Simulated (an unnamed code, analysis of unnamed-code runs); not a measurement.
# MgB2C2 (Pnnm): Mg_B, q = −1, part 2 of 2

How does the lattice of MgB2C2 (Pnnm) respond to Mg_B at charge −1, and which states lie at the filling edge? The model is a cell of 60 host atoms with 1 B taken out and 1 Mg put in.

unnamed code; plane-wave PAW DFT, PBEsol; relaxation and single points of a defect supercell at fixed charge in a uniform background.

So far: Set-up; Relaxation, PBEsol.

**2. Relaxation, PBEsol (continued)**

Level of this step: plane-wave PAW DFT, PBEsol; relaxation of all atoms of a defect supercell at fixed charge in a uniform background; PAW set soft_1 (unnamed code).

Step by step:

| step | energy less that of the first step (eV) | largest force component (eV/Å) |
| --- | --- | --- |
| 1 | 0.0000 | 13.7148 |
| 2 | -6.1153 | 6.3410 |
| 3 | -8.9087 | 2.0693 |
| 4 | -9.6550 | 1.4838 |
| 5 | -10.1220 | 1.1714 |
| 6 | -10.5092 | 0.6173 |
| 7 | -10.7567 | 0.2291 |
| 8 | -10.6618 | 0.6183 |
| 9 | -10.7925 | 0.0483 |
| 10 | -10.7947 | 0.0133 |
| 11 | -10.7949 | 0.0053 |

Relaxation step 8 was tried and not accepted.

The atoms that moved most (Å, from the sites as typed, ahead of the random displacement, the mean shift of all atoms taken out):

| atom | dx | dy | dz | length |
| --- | --- | --- | --- | --- |
| Mg25 | 0.482 | -0.949 | 0.000 | 1.064 |
| C35 | 0.244 | 0.364 | 0.000 | 0.438 |
| Mg22 | 0.393 | -0.057 | 0.000 | 0.397 |
| Mg21 | -0.337 | 0.079 | 0.000 | 0.346 |
| Mg44 | -0.138 | -0.156 | -0.045 | 0.213 |
| Mg24 | -0.137 | -0.156 | 0.045 | 0.212 |
| C57 | -0.061 | -0.108 | 0.119 | 0.172 |
| C37 | -0.061 | -0.108 | -0.119 | 0.172 |

The largest force component ends at 0.0053 eV/Å, within the tolerance of 0.01 eV/Å. The energy fell by 10.79 eV, counted from the randomly displaced start.

Neighbours of Mg25 at the end:

| atom | distance (Å) |
| --- | --- |
| C35 | 2.110 |
| C57 | 2.146 |
| C37 | 2.146 |
| B27 | 2.408 |
| Mg21 | 2.665 |
| B32 | 2.714 |
| B52 | 2.715 |
| C33 | 2.770 |

**3. Single point**

This run also reports how far each state near the gap is spread, and the spin density at the nuclei.

File qm1_M2.point/input.yaml:

```yaml
crystal:
  checkpoint: "../qm1_M2.relax_smeared.run"
  host: checkpoint
total_charge: -1
basis:
  ecutwfc: 420
  xc_grid: 2
hamiltonian:
  xc: pbesol
  pseudopotentials: { kind: paw, paw: { folder: soft_1 }, xc_functional: pbe }
kpoints:
  mp_grid: { grid: [1, 1, 1] }
magnetization:
  spin_polarized: true
  initial_magnetization: 2
  spin_locking: { lock_magnetization: hard }
scf:
  occupations: { method: fermi_dirac, width: 0.01 }
  max_iter: 60
output:
  forces: true
  eigenvalues: true
  charged_corrections:
    epsilon: [10.49, 6.47, 9.36]
    static_epsilon: [15.97, 10.3, 13.23]
    defect_position: [0.306868, 0.422731, 0.5]
  eigenstates: { localisation: true }
  populations: true
  efg: {}
  band_densities: [{ bands: [v1, v1] }, { bands: [c1, c1] }]
  write_density: true
  write_potential: true
  volumetric_format: npy
  elf: true
checkpoint:
  read: "../qm1_M2.relax_smeared.run"
  write: "../qm1_M2.point.run"
  compress: false
  write_wavefunctions: false
  write_every: 100000
```

The run is started by

```console
$ dft run input.yaml --threads 4 --pin off --max-ram 7536MiB --backend cpu --events-out ev --progress --plain --runs-dir out
```

Numbers of over 12 decimals in the logs are rounded to 6 here.

Output:

```text
[...]
crystal.checkpoint: the structure is that of <dir>, a `relax` run, at its step 11: its result, under pbesol at a charge of -1 e; 60 atoms read, 0 with a starting moment; crystal.structure_sha256 for this input is
[...]
Crystal: 60 atoms, lattice volume = 549.435 Å³
Basis set: ecut = 420 eV, 10723 PW (Γ), exchange–correlation on 120×120×120 points (8 copies of the dense FFT grid, shifted against one another)
Bands: 209, of which v1, the nominal top of the filled ones, is band 148 counted from 1 (147 counted from 0)
Symmetry: 1 space group operations
[...]
k-points: 1
[...]
Starting moments: Σ|m| = 2 μB on 60 of 60 sites; this step starts from the density that it was given
[...]
SCF iter   1: F=—  HF=-34284.688882 eV  |F-HF|=—  |Δ(HF+E_count)|=         —  Δρ=8.67e-7 (↑7.81e-7 ↓8.67e-7)  dr2=2.28e-8  dr2_m=1.61e-10  M=2.000 μB ∫|m|=2.236 μB  β_m=0.30  ethr=2.43e-11  ⟨swp⟩=5.0  Hψ=1008  notcnv=0
[...]
SCF iter   2: F=-34284.688882 eV  HF=-34284.688882 eV  |F-HF|=9.09e-10  |Δ(HF+E_count)|=   2.05e-9  Δρ=4.76e-7 (↑4.64e-7 ↓4.76e-7)  dr2=5.89e-9  dr2_m=5.11e-11  M=2.000 μB ∫|m|=2.236 μB  ethr=7.70e-12  ⟨swp⟩=7.0  Hψ=1732  notcnv=0
SCF 1 converged in 2 iterations: F = -34284.688882 eV  dr2 = 5.89e-9
[...]
SCF converged after 2 iterations
Magnetization: 2.0000 μB (149.0000 up, 147.0000 down)
Absolute magnetization: 2.2348 μB (∫|ρ↑−ρ↓|, with the PAW one-centre terms)
[...]
Per-site moments (μB) at R_I (Å): [(0.00287695, 0.912214), (0.00207194, 0.953812), (0.000835013, 0.950207), [... 57 left out ...]
Free energy (F): -34284.688882 eV
[...]
Internal energy: -34284.688260 eV  (E = F + TS)
E sigma→0 (E₀):  -34284.688571 eV
Entropy (-TS):   -0.000622 eV (-0.010 meV/atom)
Fermi energy:    9.371872 (↑ 9.510049, ↓ 8.900004) eV
[...]
--- Forces (eV/Å), atoms counted from 1 ---
  atom   1  Mg    -0.00111145    -0.00024626    -0.00205608
  atom   2  Mg     0.00022196     0.00195996    -0.00080605
  [... 2 atoms left out ...]
  atom   5  B      0.00102651    -0.00219787    -0.00449953
  [... 15 atoms left out ...]
  atom  21  Mg     0.00045804    -0.00055171    -0.00058527
  [... 2 atoms left out ...]
  atom  24  Mg    -0.00180088     0.00000998    -0.00113246
  atom  25  Mg     0.00055366     0.00069053     0.00006139
  [... 5 atoms left out ...]
  atom  31  B     -0.00131939     0.00291170    -0.00052850
  [... 3 atoms left out ...]
  atom  35  C      0.00452529    -0.00226140     0.00054468
  [... 1 atom left out ...]
  atom  37  C      0.00412629    -0.00198452     0.00526605
  [... 6 atoms left out ...]
  atom  44  Mg    -0.00043830    -0.00045660     0.00120935
  [... 6 atoms left out ...]
  atom  51  B     -0.00296373     0.00481809     0.00006286
  [... 5 atoms left out ...]
  atom  57  C      0.00495243    -0.00170982    -0.00445849
  [... 3 atoms left out ...]
  max |Σ_I F_I| component: 2.66e-5 eV/Å
--- PAW observables at the nuclei: V_zz in 10²¹ V/m², potentials from the cell's mean, atoms counted from 1 ---
  [... 8 lines on atoms farther from the defect left out ...]
  atom   5  B  V_zz =    +2.548635   η = 0.1781   by run symmetry: allowed
            electrostatic potential = -324.971006 V   contact ρ = 482.428978 e/Å³   contact ρ_s (e/Å³): all electrons -0.028934, valence +0.033812
  [... 30 lines on atoms farther from the defect left out ...]
  atom  21  Mg V_zz =    +0.835764   η = 0.9356   by run symmetry: allowed
[...]
atom  24  Mg V_zz =    -1.038523   η = 0.9290   by run symmetry: allowed
[...]
atom  25  Mg V_zz =    -1.758763   η = 0.1606   by run symmetry: allowed
[...]
atom  31  B  V_zz =    +2.679874   η = 0.0729   by run symmetry: allowed
[...]
atom  35  C  V_zz =    +3.461538   η = 0.2543   by run symmetry: allowed
[...]
atom  37  C  V_zz =    +2.035934   η = 0.7277   by run symmetry: allowed
[...]
atom  44  Mg V_zz =    -1.039354   η = 0.9296   by run symmetry: allowed
[...]
atom  51  B  V_zz =    +2.675470   η = 0.0744   by run symmetry: allowed
[...]
atom  57  C  V_zz =    +2.027404   η = 0.7274   by run symmetry: allowed
[...]
F Makov-Payne    = n/a  (the rows are of the electrons' constant alone; dft place-levels tells what screens the charge)
[...]
--- Band table (eV) ---
[...]
--- Löwdin populations: 60 sites ---
  site symbol       q [e]    m [muB]
     0     Mg      8.3305     0.0028
     1     Mg      8.3329     0.0025
  [... 2 atoms left out ...]
     4      B      3.2133     0.0806
  [... 15 atoms left out ...]
    20     Mg      8.3686    -0.0048
  [... 2 atoms left out ...]
    23     Mg      8.3675     0.0034
    24     Mg      8.4588    -0.0096
  [... 5 atoms left out ...]
    30      B      3.2100     0.0494
  [... 3 atoms left out ...]
    34      C      4.9773    -0.0044
  [... 1 atom left out ...]
    36      C      4.9220     0.3547
  [... 6 atoms left out ...]
    43     Mg      8.3673     0.0034
  [... 6 atoms left out ...]
    50      B      3.2102     0.0505
  [... 5 atoms left out ...]
    56      C      4.9227     0.3553
  [... 3 atoms left out ...]
  spilling = 0.005619 (of n_electrons = 296.000000)
--- Band densities, each state counted as filled ---
  window                                       electrons  max residual (eV)  cut levels
  bands: [v1, v1]                    1.000000 + 1.000000             3.3e-5           0
  bands: [c1, c1]                    1.000000 + 1.000000             1.2e-5           0
```

It took 9.2 s on 4 threads of Arm Neoverse V2, shared host; peak memory 0.89 GiB.

States next to the filling edge at the first k-point, on the run's own zero (eigenstates.tsv). The participation number counts the atoms that a state is spread over, of 60; bands count from 0.

| spin | band | energy (eV) | occupation | participation | largest share on | share |
| --- | --- | --- | --- | --- | --- | --- |
| down | 141 | 7.087 | 1.00 | 37.8 | C38 | 0.04 |
| down | 142 | 7.248 | 1.00 | 38.4 | C35 | 0.06 |
| down | 143 | 7.304 | 1.00 | 33.6 | C40 | 0.05 |
| down | 144 | 7.656 | 1.00 | 17.0 | C35 | 0.20 |
| down | 145 | 7.836 | 1.00 | 23.1 | C40 | 0.06 |
| down | 146 | 8.513 | 1.00 | 26.8 | C35 | 0.14 |
| down | 147 | 9.287 | 0.00 | 8.3 | C37 | 0.22 |
| down | 148 | 9.632 | 0.00 | 31.6 | B10 | 0.08 |
| down | 149 | 9.674 | 0.00 | 34.1 | B7 | 0.05 |
| down | 150 | 10.303 | 0.00 | 40.4 | B27 | 0.06 |
| down | 151 | 10.671 | 0.00 | 48.1 | Mg22 | 0.04 |
| up | 143 | 7.251 | 1.00 | 28.6 | C40 | 0.07 |
| up | 144 | 7.596 | 1.00 | 15.3 | C35 | 0.22 |
| up | 145 | 7.826 | 1.00 | 23.1 | C40 | 0.06 |
| up | 146 | 8.456 | 1.00 | 28.1 | C35 | 0.13 |
| up | 147 | 8.726 | 1.00 | 8.6 | C37 | 0.22 |
| up | 148 | 9.457 | 0.99 | 32.9 | B7 | 0.05 |
| up | 149 | 9.563 | 0.01 | 31.7 | B10 | 0.07 |
| up | 150 | 10.212 | 0.00 | 41.5 | B12 | 0.05 |
| up | 151 | 10.619 | 0.00 | 48.7 | C36 | 0.04 |
| up | 152 | 10.732 | 0.00 | 24.9 | B26 | 0.14 |
| up | 153 | 10.879 | 0.00 | 30.6 | B49 | 0.06 |

Under PBEsol at the zone centre alone, the highest filled state is spin up, spread over 33 of 60 atoms, and the lowest empty one, 0.17 eV below it, is spin down, spread over 8 of 60 atoms.

Valence electrons by atom (Löwdin), nearest atoms first, with the excess over far atoms of the same element, which can also hold differences between inequivalent host sites (the log counts sites from 0):

| atom | distance from the centre (Å) | electrons | excess |
| --- | --- | --- | --- |
| Mg25 | 1.06 | 8.459 | 0.131 |
| C37 | 1.72 | 4.922 | 0.294 |
| C57 | 1.73 | 4.923 | 0.295 |
| C35 | 1.91 | 4.977 | 0.350 |
| Mg24 | 2.26 | 8.367 | 0.039 |
| Mg44 | 2.27 | 8.367 | 0.039 |
| Mg21 | 2.63 | 8.369 | 0.041 |
| B31 | 2.69 | 3.210 | 0.017 |

The largest moments in the atoms' spheres: C57 0.15, C37 0.15, C17 0.07, B5 0.04, B45 0.04, C16 0.02 μB.

Isotropic hyperfine couplings from the contact spin densities (Fermi contact term with core polarisation, no dipolar part), the largest:

| atom | isotope | distance from the centre (Å) | contact spin density (e/Å³) | A (MHz) |
| --- | --- | --- | --- | --- |
| C57 | 13C | 1.73 | 0.225 | 18.7 |
| C37 | 13C | 1.72 | 0.225 | 18.7 |
| Mg25 | 25Mg | 1.06 | -0.192 | 3.9 |
| C35 | 13C | 1.91 | -0.0421 | -3.5 |
| B11 | 11B | 4.74 | -0.0323 | -3.4 |
| B45 | 11B | 2.79 | -0.0296 | -3.1 |
| B5 | 11B | 2.77 | -0.0289 | -3.1 |
| C36 | 13C | 3.06 | -0.0363 | -3.0 |
| C33 | 13C | 3.57 | -0.0339 | -2.8 |
| C34 | 13C | 3.47 | -0.0278 | -2.3 |

Spin density in the ab plane at fractional z = 0.500, through the centre, with atoms of Mg and B and C within 0.45 Å of it.

Ten even steps from '_' (-6.45 × 1e-3 e/Å³) to '@' (9.02 × 1e-3 e/Å³), each cell a mean:
```
--------------================------------------
--------========================----------------
--------==========------========--------::::----
==::----==========----------------------::::--==
@@::::--========----::::------------------::::++
%%--..--========--::......::----------------::--
--::::----======--::____....::------------------
--------------------..__::::::::----------------
----------------------::------::::--------======
--------------------------====------------------
==--::::::::::----------====------------====----
==--......::::::------======----------========--
--::..__....::::------====------------==========
----..____..::::----------------------==========
----::....::----------------------==========----
------::::==****++----::::::::----========------
::--------==%%@@%%--::....::__::----======--::::
....--------++%%**----..__--____::--======--::..
::..::----====--------::::::....::----==----::__
::--------========--------------------==------::
------------========------------------====------
----==================----------------====------
----======----============----------------------
------==------================------------------
```
Columns run along a (8.5 Å), rows up along b (8.5 Å). Atoms in or near the plane, at fractional coordinates: Mg at (0.97, 0.54), Mg at (0.54, 0.95), Mg at (0.29, 0.30), B at (0.82, 0.92), B at (0.19, 0.08), B at (0.68, 0.58), C at (0.01, 0.23), C at (0.49, 0.72), C at (0.55, 0.28), C at (0.01, 0.78).

Valence density in the ab plane at fractional z = 0.500, through the centre, with atoms of Mg and B and C within 0.45 Å of it. It is the smooth field of the valence electrons, not physical close to the nuclei.

Ten steps, logarithmic in the rise over the least value, from '_' (0 e/Å³) to '@' (26 e/Å³), each cell a mean:
```
________........______++@@@@**....::::::::......
..____________________--##@@##::....::::::::::..
::..________________....--++++..__....::::------
--::..____________..::::......______....::----==
==--::..________..::----::..____________..::--==
====--..________..::--==----..____________..::--
------..__________::--====--::..____________..::
::::::..__________..::--====--::..____________..
......______________..::--------::....____..::::
==..__________________..::::--::::::::..__--####
%%--____________________......::::::::....--%%@@
%%==________________________......::::......**%%
++::__________________....______........____..==
__________....______........____________________
__________::==--......::::::..______________....
....______++%%%%++..::--==--::..__________..::::
--::..____==%%@@##::::--====--::__________..----
==--::..__..**%%##::..::--====--..________..--==
====--::..__..----......::------..________..::--
--==----::..__________....::::::..__________..::
::------::::....__________......______________..
..::::::::::::..________________________________
__....::::::::....____..::..______....__________
____......::::....__..==##**::__....::......____
```
Columns run along a (8.5 Å), rows up along b (8.5 Å). Atoms in or near the plane, at fractional coordinates: Mg at (0.97, 0.54), Mg at (0.54, 0.95), Mg at (0.29, 0.30), B at (0.82, 0.92), B at (0.19, 0.08), B at (0.68, 0.58), C at (0.01, 0.23), C at (0.49, 0.72), C at (0.55, 0.28), C at (0.01, 0.78).

Electrostatic potential energy in the ab plane at fractional z = 0.500, through the centre, with atoms of Mg and B and C within 0.45 Å of it. With pseudopotentials it is smooth inside the atoms' cores, unlike the true potential.

Ten even steps from '0' (-60 eV) to '9' (13 eV), each cell a mean:
```
999998899983002788545899
999999999986101688533589
899999999998633788743578
479999999998887899976774
038999999976899999999872
126999999842379999999984
557999999951148999999998
889999999984248889999888
899999999998777557898766
489999999999997434798511
068999999999998533688500
048999999999999865799730
368999999999999988899874
888988899999999999999998
999986458999899999999999
999983004897458999999998
689984000686214899999975
158997301688412799999962
027998755789755799999973
447888888899998999999997
887546899999999999999999
998533689988899999999999
998643589987678999999999
999865689973126898878999
```
Columns run along a (8.5 Å; values clipped at the 3rd and 97th percentile), rows up along b (8.5 Å). Atoms in or near the plane, at fractional coordinates: Mg at (0.97, 0.54), Mg at (0.54, 0.95), Mg at (0.29, 0.30), B at (0.82, 0.92), B at (0.19, 0.08), B at (0.68, 0.58), C at (0.01, 0.23), C at (0.49, 0.72), C at (0.55, 0.28), C at (0.01, 0.78).

From the caveats of place-levels on the PBEsol run of this state at the zone centre alone, each cut to its opening words:

- charge −1 (2 μB): it parts from the run at its places by a charge that spreads by about 3.8 Å along one vector (1.4 Å or more is wide), by its potential at epsilon [10.49, 6.47, [...]
- charge −1 (2 μB): its only k-point is the zone centre, where a defect's energies can be off by tenths of an eV or more
- charge −1 (2 μB): its alignment with the host at atomic sites is doubtful: the mean over the far sites moves by -0.0546 eV from their farther parts to their nearer, more than [...]
- charge −1 (2 μB): its displacements don't fall off away from the defect: farther atoms stand 0.087 Å off the host's places
- charge −1 (2 μB): its moments are held at its close (magnetization.spin_locking), by a field of 0.085 eV a Bohr magneton, and its energy and levels are of the state that this [...]
- charge −1 (2 μB): flagged: stability check not made

**4. Outcome**

| Property | Result |
| --- | --- |
| charge | −1 |
| total moment | 2.00 μB, locked in the input |
| energy over the lowest state of this charge, uncorrected | 0.38 eV |
| energy gained in the first finished relaxation of this state as set up | 10.79 eV, from the randomly displaced start |
| largest displacement from the ideal sites | 1.06 Å |
| neighbours of Mg25 | C 2.11, C 2.15, C 2.15, B 2.41, Mg 2.67, B 2.71, B 2.71, C 2.77 Å |
| move of Mg25 off its site | 1.06 Å |
| highest filled state at the first k-point | spin up, spread over 33 of 60 atoms |
| lowest empty state at the first k-point | 0.17 eV below it, spin down, spread over 8 of 60 atoms |

What this shows: At charge −1 the cell relaxes by 10.79 eV from its start (a figure that depends in part on that start) in its first finished relaxation; after the last one (PBEsol) atoms stand up to 1.06 Å from the ideal sites; at the first k-point the highest filled state is spread over 33 of 60 atoms and the lowest empty one lies 0.17 eV below it. place-levels (PBEsol) holds charge −1 at 0 μB (lowest) and 2 μB (0.35 eV over the lowest). Another run of this charge, with another spin or start, lies 0.38 eV lower under PBEsol at the zone centre alone, so this is not the ground state. The energy fell by 10.795 eV from the randomly displaced start; against the sites as typed, Mg25 ends farthest off, by 1.06 Å, once the mean shift is taken out. Mg25 ends 1.06 Å from where it was put, so the defect's name tells the start alone. Under PBEsol the spin or a carrier reads as spread out; as far as it is, those hyperfine couplings shrink as the cell grows and aren't those of a centre alone. What this leaves open: sampling at the zone centre alone can move energies of charged and open-shell states by tenths of an eV or more in cells of this size; the images are only 8.3 Å apart; PBEsol makes the gap too small and tends to spread out bound carriers.

[Logs are printed without paths, hosts, clocks, repeated set-up lines and the standing remarks that a program may print on its own settings, such as how far it seeks lower states.]

[Hosts, paths, dates, database ids (printed as entryN), source tags and the programs' standing remarks are cut or masked in the printed files.]

[A defect's name tells the site on which it was built; relaxed atoms can leave that site.]

[For some hosts the program warned that the k-mesh of the response run may be too coarse for force constants and the static dielectric constant; such warnings are not shown here.]
